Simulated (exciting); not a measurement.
# CaTiO3 (perovskite at 1598 K): the Ca K edge from the Bethe–Salpeter equation, part 2 of 3

Wanted: the near-edge spectrum and the bound core excitons at the Ca K edge of CaTiO3 (perovskite at 1598 K).

exciting sodium; X-ray absorption, core-level Bethe-Salpeter equation, exchange and statically screened direct term, Tamm-Dancoff, all-electron LAPW+lo LDA.

So far. Step 3 (A richer basis for the empty states): Against the first ground state the total energy moves by -9 meV an atom and the gap by 0.00 eV.

### Step 4. Screening, kernels and BSE for Ca atom 3

The absorber has 4 O at 2.63 Å, 4 O at 2.75 Å and 4 O at 2.87 Å (distorted cuboctahedral, site symmetry -42m).

Contents of input.xml:

```
<input>
  <title>CaTiO3</title>
  <structure speciespath="." autormt="false" epslat="1.0e-5">
    <crystal>
      <basevect>-5.1952350609 5.1952350609 7.3536802400</basevect>
      <basevect>5.1952350609 -5.1952350609 7.3536802400</basevect>
      <basevect>5.1952350609 5.1952350609 -7.3536802400</basevect>
    </crystal>
    <species speciesfile="Ti.xml" rmt="2.068">
      <atom coord="0.5000000000 0.5000000000 0.0000000000"/>
      <atom coord="0.0000000000 0.0000000000 0.0000000000"/>
    </species>
    <species speciesfile="Ca.xml" rmt="2.274">
      <atom coord="0.2500000000 0.7500000000 0.5000000000"/>
      <atom coord="0.7500000000 0.2500000000 0.5000000000"/>
    </species>
    <species speciesfile="O.xml" rmt="1.499">
      <atom coord="0.7716000000 0.7284000000 0.5000000000"/>
      <atom coord="0.2716000000 0.7716000000 0.0432000000"/>
      <atom coord="0.2284000000 0.2716000000 0.5000000000"/>
      <atom coord="0.7284000000 0.2284000000 0.9568000000"/>
      <atom coord="0.7500000000 0.7500000000 0.0000000000"/>
      <atom coord="0.2500000000 0.2500000000 0.0000000000"/>
    </species>
  </structure>
  <groundstate do="skip" xctype="LDA_PW" ngridk="3 3 4" rgkmax="6.5" gmaxvr="14" nempty="8" swidth="0.001" maxscl="100" epsengy="1e-5"/>
  <xs xstype="BSE" ngridk="2 2 3" ngridq="2 2 3" vkloff="0.097 0.273 0.493" rgkmax="6.5" nempty="64" gqmax="3" lmaxapwwf="5" lmaxemat="2" broad="0.01654" tevout="true">
    <energywindow intv="144.034 145.651" points="439"/>
    <screening screentype="full" nempty="92"/>
    <BSE xas="true" xasspecies="2" xasatom="1" xasedge="K" bsetype="singlet" nstlxas="1 60"/>
    <qpointset>
      <qpoint>0 0 0</qpoint>
    </qpointset>
    <plan>
      <doonly task="xsgeneigvec"/>
      <doonly task="writepmatxs"/>
      <doonly task="scrgeneigvec"/>
      <doonly task="scrwritepmat"/>
      <doonly task="screen"/>
      <doonly task="scrcoulint"/>
      <doonly task="exccoulint"/>
    </plan>
  </xs>
</input>
```

Contents of input.xml for the last start (plan only):

```
  <plan>
    <doonly task="bse"/>
  </plan>
```

Launch:

```console
$ OMP_NUM_THREADS=1 mpirun -n 2 exciting
$ OMP_NUM_THREADS=2 exciting
```

Numbers of over 12 decimals in the logs are rounded to 6 here.

The log of the run:

```text
| EXCITING SODIUM started for task xsgeneigvec ( 301)                          =
One-shot GS runs for BSE calculations
One-shot GS runs for k+qmt/2 grids
Info(xsgeneigvec): Generating eigenvectors for Q-point      1
Info(xsgeneigvec): Generation of eigenvectors finished
| EXCITING SODIUM started for task writepmatxs ( 320)                          =
Info(writepmatxs): Momentum matrix elements finished
| EXCITING SODIUM started for task scrgeneigvec ( 401)                         =
One-shot GS runs for BSE calculations
One-shot GS runs for k+qmt/2 grids
Info(xsgeneigvec): Generating eigenvectors for Q-point      1
Using screening GS parameters.
Info(xsgeneigvec): Generation of eigenvectors finished
| EXCITING SODIUM started for task scrwritepmat ( 420)                         =
Info(writepmatxs): Momentum matrix elements finished
Info(scrwritepmat): Momentum matrix elements for screening finished
| EXCITING SODIUM started for task screen ( 430)                               =
Info(screenlauncher): Calculating screening for unshifted q-grid.
Info(screenlauncher): Number of q points:       6
Info(screenlauncher): lowest (partially)  unoccupied state:     41
Info(screenlauncher): highest (partially) occupied state  :     40
Info(screenlauncher): number of occupied states considered:   40
Info(screenlauncher): number of unoccupied states considered:   93
Info(screenlauncher): Starting loop over q-points
Info(screenlauncher): Screening for unshifted q-grid finished
Info(screenlauncher): Screening finished
| EXCITING SODIUM started for task scrcoulint ( 440)                           =
Info(scrcoulintlauncher): Setting up screened Coulomb interaction matrix W.
Info(scrcoulintlauncher): Using momentum transfer vectors from list :   1 to  1
Info(scrcoulintlauncher): Calculating screened Coulomb interaction matrix W
Info(scrcoulintlauncher): Momentum transfer list index: iqmt=  1
Info(scrcoulintlauncher): Momentum transfer: vqmtl=   0.000   0.000   0.000
Info(scrcoulintlauncher): Calculating RR block of W
Info(scrcoulint): Inspecting occupations...
Info(setranges_modxs): Number of non-reduced k-points:       12
Info(setranges_modxs): Number of states considered:      105
Info(setranges_modxs): Number of (partially) occupied states:       10
Info(setranges_modxs): Highest (partially) occupied states:       40
Info(setranges_modxs): Number of (partially) unoccupied states:       65
Info(setranges_modxs): Lowest (partially) unoccupied states:       41
Info(scrcoulint): Selecting transitions...
Info(select_transitions): Inspecting transitions in the  band interval:
  lowest occupied state:   1
  highest occupied state:   2
  lowest unoccupied state:  41
  highest unoccupied state: 100
  Opening gap with a scissor of:      0.000/H      0.000/eV
Info(select_transitions): Number of participating transitions:    1440
Info(scrcoulint): Size of file SCCLI will be about     0.016737 GB
Info(scrcoulint): Using q-grid
Info(scrcoulint): Number of reduced q-points:      6
Info(scrcoulint): Number of non-reduced q-points:     12
Info(scrcoulint): Calculating W(G1,G2,qr) fourier coefficients
Info(scrcoulint): Calculating W matrix elements
Info(scrcoulintlauncher): Screened coulomb interaction finished for iqmt=   1
| EXCITING SODIUM started for task exccoulint ( 441)                           =
Info(exccoulintlauncher): Setting up exchange interaction matrix V.
Info(exccoulintlauncher): Using momentum transfer vectors from list :   1 to  1
Info(exccoulintlauncher):Calculating exchange interaction matrix V
Info(exccoulintlauncher): Momentum transfer list index: iqmt=  1
Info(exccoulintlauncher): Momentum transfer: vqmtl=   0.000   0.000   0.000
Info(exccoulintlauncher): Calculating RR block of V
Info(exccoulint): Inspecting occupations...
Info(setranges_modxs): Number of non-reduced k-points:       12
Info(setranges_modxs): Number of states considered:      105
Info(setranges_modxs): Number of (partially) occupied states:       10
Info(setranges_modxs): Highest (partially) occupied states:       40
Info(setranges_modxs): Number of (partially) unoccupied states:       65
Info(setranges_modxs): Lowest (partially) unoccupied states:       41
Info(exccoulint): Selecting transitions...
Info(select_transitions): Inspecting transitions in the  band interval:
  lowest occupied state:   1
  highest occupied state:   2
  lowest unoccupied state:  41
  highest unoccupied state: 100
  Opening gap with a scissor of:      0.000/H      0.000/eV
Info(select_transitions): Number of participating transitions:    1440
Info(exccoulint): Size of file EXCLI will be about     0.016737 GB
Info(exccoulint): Generating plane wave matrix elements for momentum transfer iqmt=   1
  Timing (in seconds)	   :     806.345
Info(exccoulint): Generating V matrix elements
Info(exccoulint): Zeroing Coulomb potential at G+qmt index:  1
Info(exccoulintlauncher): Exchange interaction finished for iqmt=   1
| EXCITING SODIUM started for task bse ( 445)                                  =
Info(bselauncher): Init time:    1.044106
Info(bselauncher): Setting up and diagonalizing BSE Hamiltonian.
Info(bselauncher): Using momentum transfer vectors from list :   1 to  1
Info(bselauncher): Distributing qmt-points over   1 processes.
Info(bselauncher): BSE type: singlet
Info(bselauncher): Momentum transfer list index: iqmt=  1
Info(bselauncher): Momentum transfer: vqmtl=   0.000   0.000   0.000
Info(bse): Inspecting occupations...
Info(setranges_modxs): Number of non-reduced k-points:       12
Info(setranges_modxs): Number of states considered:      105
Info(setranges_modxs): Number of (partially) occupied states:       10
Info(setranges_modxs): Highest (partially) occupied states:       40
Info(setranges_modxs): Number of (partially) unoccupied states:       65
Info(setranges_modxs): Lowest (partially) unoccupied states:       41
Info(select_transitions): Inspecting transitions in the  band interval:
  lowest occupied state:   1
  highest occupied state:   2
  lowest unoccupied state:  41
  highest unoccupied state: 100
  Opening gap with a scissor of:      0.000/H      0.000/eV
Info(select_transitions): Number of participating transitions:    1440
Info(bse): Selecting transitions...
Info(bse):bsegap (eV):  3931.539909
Info(bse): Assembling BSE matrix
  RR/RA blocks of global BSE-Hamiltonian:
  Size of the Hamiltonian:    1440
  Number of k-points:      12
  Distributing matrix to   1 processes
  Local matrix shape   1440 x  1440
Info(bse): max local RAM needed for BSE matrices ~     0.030899 GB
Info(setup_bse_block): Setting up RR part of hamiltonian
Info(setup_bse_block): Singlet spin state
Info(bse): Diagonalizing RR Hamiltonian (TDA)
Info(bse): Invoking Lapack routine ZHEEVR
      1440 eigen solutions found in the interval:
         i1=       1 i2=    1440
Info(bse): Writing excition energies and oscillator strengths to text file.
Info(makespectrum_dist): Making spectrum using formula for coupling with time reversed AR basis.
Info(makespectrum_dist): Using formalism for vanishing momentum transfer.
Info(writederived): Writing quantities derived from the macroscopic dielectric function.
Info(bselauncher): Spectrum finished for iqmt=  1
Info(bselauncher): All done for BSE type singlet
```

It took 21 min on 2 MPI ranks of Intel Xeon Platinum 8488C (Sapphire Rapids), shared host.

Wall time by task: xsgeneigvec 18 s, writepmatxs 10 s, scrgeneigvec 18 s, scrwritepmat 8.8 s, screen 3.2 min, scrcoulint 3.2 min, exccoulint 14 min, bse 3.3 s.

The Ca K spectrum of Ca atom 3 (energy from the Kohn–Sham onset, core level to the lowest empty state found on the meshes used, 3931.35 eV; the ground-state mesh sets it, and the shifted mesh has its lowest transition 0.19 eV above it; Im ε scaled to the maximum of the singlet run; cut below the end of the band set):

| E (eV) | isotropic | ε ⊥ c | ε ∥ c |
| --- | --- | --- | --- |
| 0.0 | 0.02 | 0.02 | 0.02 |
| 0.5 | 0.03 | 0.03 | 0.03 |
| 1.0 | 0.04 | 0.04 | 0.04 |
| 1.5 | 0.05 | 0.05 | 0.04 |
| 2.0 | 0.04 | 0.04 | 0.04 |
| 2.5 | 0.05 | 0.05 | 0.04 |
| 3.0 | 0.07 | 0.08 | 0.06 |
| 3.5 | 0.13 | 0.14 | 0.10 |
| 4.0 | 0.19 | 0.20 | 0.17 |
| 4.5 | 0.18 | 0.19 | 0.16 |
| 5.0 | 0.18 | 0.19 | 0.17 |
| 5.5 | 0.26 | 0.27 | 0.24 |
| 6.0 | 0.44 | 0.44 | 0.43 |
| 6.5 | 0.45 | 0.47 | 0.40 |
| 7.0 | 0.54 | 0.58 | 0.46 |
| 7.5 | 0.86 | 0.86 | 0.87 |
| 8.0 | 0.93 | 0.86 | 1.06 |
| 8.5 | 0.65 | 0.61 | 0.74 |
| 9.0 | 0.47 | 0.50 | 0.39 |
| 9.5 | 0.34 | 0.37 | 0.29 |
| 10.0 | 0.36 | 0.37 | 0.33 |
| 10.5 | 0.35 | 0.30 | 0.44 |
| 11.0 | 0.27 | 0.24 | 0.34 |
| 11.5 | 0.20 | 0.18 | 0.22 |
| 12.0 | 0.17 | 0.17 | 0.16 |
| 12.5 | 0.12 | 0.13 | 0.10 |
| 13.0 | 0.10 | 0.10 | 0.09 |
| 13.5 | 0.08 | 0.08 | 0.09 |
| 14.0 | 0.08 | 0.07 | 0.10 |
| 14.5 | 0.08 | 0.07 | 0.10 |
| 15.0 | 0.08 | 0.08 | 0.09 |
| 15.5 | 0.08 | 0.08 | 0.08 |
| 16.0 | 0.08 | 0.08 | 0.07 |
| 16.5 | 0.07 | 0.07 | 0.07 |
| 17.0 | 0.08 | 0.09 | 0.07 |
| 17.5 | 0.07 | 0.08 | 0.07 |
| 18.0 | 0.06 | 0.07 | 0.06 |
| 18.5 | 0.07 | 0.07 | 0.07 |
| 19.0 | 0.08 | 0.08 | 0.09 |
| 19.5 | 0.10 | 0.10 | 0.12 |
| 20.0 | 0.14 | 0.13 | 0.16 |
| 20.5 | 0.17 | 0.17 | 0.17 |
| 21.0 | 0.19 | 0.18 | 0.20 |
| 21.5 | 0.18 | 0.19 | 0.17 |
| 22.0 | 0.17 | 0.17 | 0.15 |
| 22.5 | 0.18 | 0.18 | 0.16 |
| 23.0 | 0.17 | 0.18 | 0.16 |

Maxima (height): 4.1 eV (0.19), 6.3 eV (0.46), 7.8 eV (1.00), 10.3 eV (0.37) and 21.2 eV (0.19).

The Hamiltonian has 1440 rows. The lowest groups of eigenvalues and the brightest ones, on the scale above (the program counts from the shifted mesh's onset, 0.19 eV higher). Core spinors bring spin-forbidden partners, so dark means forbidden by spin or by symmetry, and the shifted mesh splits states that symmetry would keep together:

| energy (eV) | states within 10 meV | relative strength |
| --- | --- | --- |
| -3.796 | 2 | 0.0042 |
| -3.692 | 2 | dark |
| -3.605 | 2 | dark |
| -3.561 | 2 | 0.0037 |
| -3.549 | 2 | 0.0037 |
| -0.251 | 2 | dark |
| 5.463 | 2 | 0.069 |
| 7.296 | 2 | 0.51 |
| 7.716 | 2 | 0.80 |
| 7.747 | 2 | 0.73 |
| 7.808 | 2 | 1.00 |
| 8.124 | 2 | 0.42 |
| 8.174 | 2 | 0.42 |
| 8.815 | 2 | 0.41 |

### Step 5. Independent particles

input.xml: that of step 4 with these lines changed.

```diff
@@ -29,3 +29,3 @@
     <screening screentype="full" nempty="92"/>
-    <BSE xas="true" xasspecies="2" xasatom="1" xasedge="K" bsetype="singlet" nstlxas="1 60"/>
+    <BSE xas="true" xasspecies="2" xasatom="1" xasedge="K" bsetype="IP" nstlxas="1 60"/>
     <qpointset>
@@ -34,9 +34,3 @@
     <plan>
-      <doonly task="xsgeneigvec"/>
-      <doonly task="writepmatxs"/>
-      <doonly task="scrgeneigvec"/>
-      <doonly task="scrwritepmat"/>
-      <doonly task="screen"/>
-      <doonly task="scrcoulint"/>
-      <doonly task="exccoulint"/>
+      <doonly task="bse"/>
     </plan>
```

Launch:

```console
$ OMP_NUM_THREADS=2 exciting
```

The log of the run:

```text
| EXCITING SODIUM started for task bse ( 445)                                  =
Info(bselauncher): Init time:    1.031735
Info(bselauncher): Setting up and diagonalizing BSE Hamiltonian.
Info(bselauncher): Using momentum transfer vectors from list :   1 to  1
Info(bselauncher): Distributing qmt-points over   1 processes.
Info(bselauncher): BSE type: IP
Info(bselauncher): Momentum transfer list index: iqmt=  1
Info(bselauncher): Momentum transfer: vqmtl=   0.000   0.000   0.000
Info(bse): Inspecting occupations...
Info(setranges_modxs): Number of non-reduced k-points:       12
[...]
highest unoccupied state: 100
  Opening gap with a scissor of:      0.000/H      0.000/eV
Info(select_transitions): Number of participating transitions:    1440
Info(bse): Selecting transitions...
Info(bse):bsegap (eV):  3931.539909
Info(bse): IP requested, nothing much to do
Info(bse): Writing excition energies and oscillator strengths to text file.
Info(makespectrum_dist): Making spectrum using formula for coupling with time reversed AR basis.
Info(makespectrum_dist): Using formalism for vanishing momentum transfer.
Info(writederived): Writing quantities derived from the macroscopic dielectric function.
Info(bselauncher): Spectrum finished for iqmt=  1
Info(bselauncher): All done for BSE type IP
```

Elapsed: 3 s, on 2 threads.

Maxima (height): 9.8 eV (0.54), 11.7 eV (0.71), 17.5 eV (0.11) and 21.9 eV (0.23). The spectrum differs from the singlet run by 85 % r.m.s. Moving the earlier curve by +3.6 eV leaves 33 %. The highest maximum lies at 11.7 eV (0.71), against 7.8 eV (1.00).

### Step 6. Exchange alone

input.xml: that of step 5 with these lines changed.

```diff
@@ -29,3 +29,3 @@
     <screening screentype="full" nempty="92"/>
-    <BSE xas="true" xasspecies="2" xasatom="1" xasedge="K" bsetype="IP" nstlxas="1 60"/>
+    <BSE xas="true" xasspecies="2" xasatom="1" xasedge="K" bsetype="RPA" nstlxas="1 60"/>
     <qpointset>
```

Launch:

```console
$ OMP_NUM_THREADS=2 exciting
```

The log of the run:

```text
| EXCITING SODIUM started for task bse ( 445)                                  =
Info(bselauncher): Init time:    1.040083
Info(bselauncher): Setting up and diagonalizing BSE Hamiltonian.
Info(bselauncher): Using momentum transfer vectors from list :   1 to  1
Info(bselauncher): Distributing qmt-points over   1 processes.
Info(bselauncher): BSE type: RPA
Info(bselauncher): Momentum transfer list index: iqmt=  1
Info(bselauncher): Momentum transfer: vqmtl=   0.000   0.000   0.000
Info(bse): Inspecting occupations...
Info(setranges_modxs): Number of non-reduced k-points:       12
[...]
Info(setup_bse_block): Setting up RR part of hamiltonian
Info(setup_bse_block): Using RPA approximation
Info(bse): Diagonalizing RR Hamiltonian (TDA)
Info(bse): Invoking Lapack routine ZHEEVR
      1440 eigen solutions found in the interval:
         i1=       1 i2=    1440
Info(bse): Writing excition energies and oscillator strengths to text file.
Info(makespectrum_dist): Making spectrum using formula for coupling with time reversed AR basis.
Info(makespectrum_dist): Using formalism for vanishing momentum transfer.
Info(writederived): Writing quantities derived from the macroscopic dielectric function.
Info(bselauncher): Spectrum finished for iqmt=  1
Info(bselauncher): All done for BSE type RPA
```

Run time: 4.5 s. Hardware: 2 threads.

Maxima (height): 9.8 eV (0.54), 11.7 eV (0.71), 17.5 eV (0.11) and 21.9 eV (0.23). The spectrum is that of the independent-particle run within 1 %.

(Part 2 of 3 ends here.)

[Banner, clock and machine lines of the logs are left out without a mark of their own.]

[Logs are printed without paths, hosts, clocks, repeated set-up lines and the standing remarks that a program may print on its own settings, such as how far it seeks lower states.]

[Hosts, paths, dates, database ids (printed as entryN), source tags and the programs' standing remarks are cut or masked in the printed files.]
